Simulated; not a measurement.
# Néel temperature of MnO from two computed spin-arrangement energies

Before trusting computed exchange couplings in a long spin simulation of MnO, I want to know by hand whether they put the Néel temperature in the right place. MnO suits the test: the real material is an insulator with a half-filled d shell, so local moments of fixed length are a sensible picture.

## Energies and neighbour counts

The energies come from PBEsol+U with U − J = 4 eV on Mn. The starting structure of one or more of the runs came from the Crystallography Open Database.

| quantity | symbol | value | unit | origin |
| --- | --- | --- | --- | --- |
| energy of arrangement A (4 atoms in the cell) less the parallel state, per Mn atom | ΔE_A | −70.21 | meV | computed [1] |
| Mn sphere moment in arrangement A | m_A | 4.23 | μB | computed [1] |
| energy of arrangement B (4 atoms in the cell) less the parallel state, per Mn atom | ΔE_B | −49.41 | meV | computed [1] |
| Mn sphere moment in arrangement B | m_B | 4.26 | μB | computed [1] |
| Mn sphere moment in the parallel state | m_F | 4.27 | μB | computed [1] |
| spin of the Mn ion, half the whole-number moment per ion of the parallel state | S | 2.5 | – | computed [1] |

[1] Computed: unnamed code, PBEsol+U (U − J: Mn 4 eV), smearing 0.05 eV, collinear, self-consistent, no spin-orbit coupling, each supercell and its parallel reference on the same mesh.

Constants: k_B = 8.6173×10⁻⁵ eV/K.

The sphere moment changes by only 0.04 μB between the arrangements, about 1 %. That supports moments of fixed length. It says less about the energies, because the parallel state, from which both are measured, is not a clear insulator in the calculation. Its run warns that the number of filled bands differs between k-points, and the gap it reports is narrower than the smearing. Part of ΔE_A and ΔE_B may therefore come from bands that change with the order, and two couplings cannot separate that part. With this reservation I treat each moment as a unit vector **e** and put the whole energy difference down to directions:

E = −Σ J_ij **e**_i·**e**_j, over ordered pairs i ≠ j

Each pair is counted twice, and J > 0 favours parallel moments. If n_k of the z_k neighbours in shell k are antiparallel, the energy per Mn atom relative to the parallel state is

ΔE = 2 Σ n_k J_k

Mn–Mn shells and the mean number of antiparallel neighbours of one atom (counted from the cells):

| shell | distance (Å) | neighbours z | antiparallel in A | antiparallel in B |
| --- | --- | --- | --- | --- |
| 1 | 3.144 | 12 | 6 | 8 |
| 2 | 4.446 | 6 | 6 | 0 |
| 3 | 5.445 | 24 | 12 | 16 |

In A all six second neighbours are antiparallel. With only two Mn atoms in the cell, this means parallel (111) sheets that alternate in direction, which is the well-known order of MnO.

## Two couplings

Two energies fix two couplings, with nothing left over to test the fit. I keep the first two shells. The determinant of the pair of equations is

D = n₁(A) n₂(B) − n₂(A) n₁(B) = 6 × 0 − 6 × 8 = −48

and the solutions are

J₁ = [ΔE_A n₂(B) − ΔE_B n₂(A)]/(2D) = [0 + 49.41 × 6]/(−96) = −3.088 meV

J₂ = [ΔE_B n₁(A) − ΔE_A n₁(B)]/(2D) = [−49.41 × 6 + 70.21 × 8]/(−96) = −2.763 meV

Both favour antiparallel neighbours. For order A, the sum that drives the ordering is

J(Q) = Σ (z_k − 2n_k) J_k = 0 × J₁ + (−6) × (−2.763) = 16.58 meV

The nearest shell drops out because it is frustrated: six neighbours pull each way.

Leaving out the third shell does no harm to J(Q). It would add 24J₃ to ΔE_A and 32J₃ to ΔE_B, so the fitted J₁ is really J₁ + 2J₃, while J₂ is untouched. The third shell is also half antiparallel in A, so J(Q) stays the same.

## Mean field

I replace the neighbours of one moment by their thermal average m. The moment then has energy −2J(Q)m cos θ, and a classical vector in a weak field responds as m = 2J(Q)m/(3k_BT). A non-zero m first becomes possible at

k_BT_MF = (2/3) J(Q)

T_MF = 2 × 16.58×10⁻³ eV/(3 × 8.6173×10⁻⁵ eV/K) = 128.3 K

## Fluctuations

Mean field ignores the correlated motion of neighbours. To include it roughly, I require unit length only on average. Each of the three components of a spin wave with wave vector **q** then carries k_BT/2, and the length condition at the ordering point gives

T = T_MF/⟨1/(1 − J(**q**)/J(Q))⟩

where the average runs over all **q**. I expand in J(**q**)/J(Q). The linear term vanishes because no moment couples to itself, and the quadratic term is 1/z_eff:

z_eff = J(Q)²/Σ z_k J_k² = 16.58²/(12 × 3.088² + 6 × 2.763²) = 1.72

T₁ = T_MF/(1 + 1/z_eff) = 128.3 K/(1 + 1/1.72) = 81.1 K

This truncation is not reliable for MnO. At **q** = 0 the couplings add up to about −50 meV, some three times J(Q) in size, so the series does not converge there. The truncated form then gives far too large a contribution to the average. Close to the ordering vector it gives too small a one, because it stays finite where the formula grows without limit. Adding the next term would not cure this. I have not summed the formula itself over **q**, so T₁ shows that fluctuations lower the temperature, but not by how much.

## Quantum spin

The collinear energies correspond to a spin product S², but a quantum spin has squared length S(S + 1). Its weak-field response is larger than the classical one by (S + 1)/S. The parallel state has a whole-number moment of 5 μB per ion, so S = 2.5:

T_q = T₁(S + 1)/S = 81.1 K × 3.5/2.5 = 114 K

| step | symbol | value | unit |
| --- | --- | --- | --- |
| determinant | D | −48.00 | – |
| nearest-shell coupling | J_1 | −3.088 | meV |
| second-shell coupling | J_2 | −2.763 | meV |
| J at the ordering vector of the lowest arrangement | J(Q) | 16.58 | meV |
| classical mean-field temperature | T_MF | 128.3 | K |
| effective coordination | z_eff | 1.72 | – |
| with the first fluctuation term | T_1 | 81.1 | K |
| with the quantum factor | T_q | 114 | K |

## Against the measurement

The reference is a measured Néel temperature, quoted from earlier experiment in a 2007 far-infrared study of MnO.

| quantity | estimate | reference | unit | estimate less reference |
| --- | --- | --- | --- | --- |
| Néel temperature, classical mean field | 128.3 | 118 (a) | K | +10 (+8.7 %) |
| Néel temperature, with fluctuations | 81.1 | 118 (a) | K | −36.9 (−31 %) |
| Néel temperature, with fluctuations and quantum factor | 114 | 118 (a) | K | −4.0 (−3.4 %) |

(a) Measured: "Magnetic-order induced phonon splitting in MnO from far-infrared spectroscopy" (2007, arXiv:0707.0820); quoted from earlier experiment.

The check does not decide whether the couplings are right. The last estimate, 114 K, is only 4 K below the measured value, but it depends on a series cut short where it does not converge. Without that series I have only the mean-field value with the quantum factor, in kelvin 128.3 × 3.5 / 2.5 = 180. Fluctuations must lower it, by an amount I have not reliably computed. With z_eff fixed, every temperature here scales in proportion to the couplings. The couplings in turn depend on the chosen U: superexchange should weaken as U grows, and I used only one value. Even an error of 1 meV in ΔE_A alone shifts J(Q) by 0.5 meV, or about 3 %, which is already the size of the miss. I have not repeated the energies on a denser mesh, a test that the nearly gapless parallel state needs most.

The classical mean-field value is also close, but that is no support either. It leaves out two effects that work against each other: fluctuations lower the temperature, and the quantum factor multiplies it by 1.4. The truncated series puts the first at about 37 %, which would nearly cancel the second, but that figure is no safer than T₁ itself.

The model also keeps the lattice cubic and the transition continuous. Real MnO orders abruptly and contracts along [111], which brings antiparallel nearest neighbours closer than parallel ones. I would argue that this raises the ordering temperature, because J₁ then no longer cancels completely.

## Next calculation

Next I would run a Monte Carlo simulation of the classical model with these same J₁ and J₂, which removes the truncated series. I expect a temperature below T₁. The frustrated nearest shell should leave many wave vectors almost as favourable as the ordering one, and the quadratic term gives them too little weight. This is a conjecture until the simulation is done. If it holds, the estimate with the quantum factor would also fall, and the shortfall against experiment would grow.

Measured cost of this study's runs, whether or not they are used above (SCF, PBEsol+U, spin-polarised, MnO, cutoff 420 eV), all on 4 threads of Arm Neoverse V2, shared host:

| atoms | k-mesh | wall time |
| --- | --- | --- |
| 2 | 10×10×10 | 0.97 s |
| 4 | 10×10×5 | 2.7 s |
| 4 | 10×5×10 | 5.1 s |
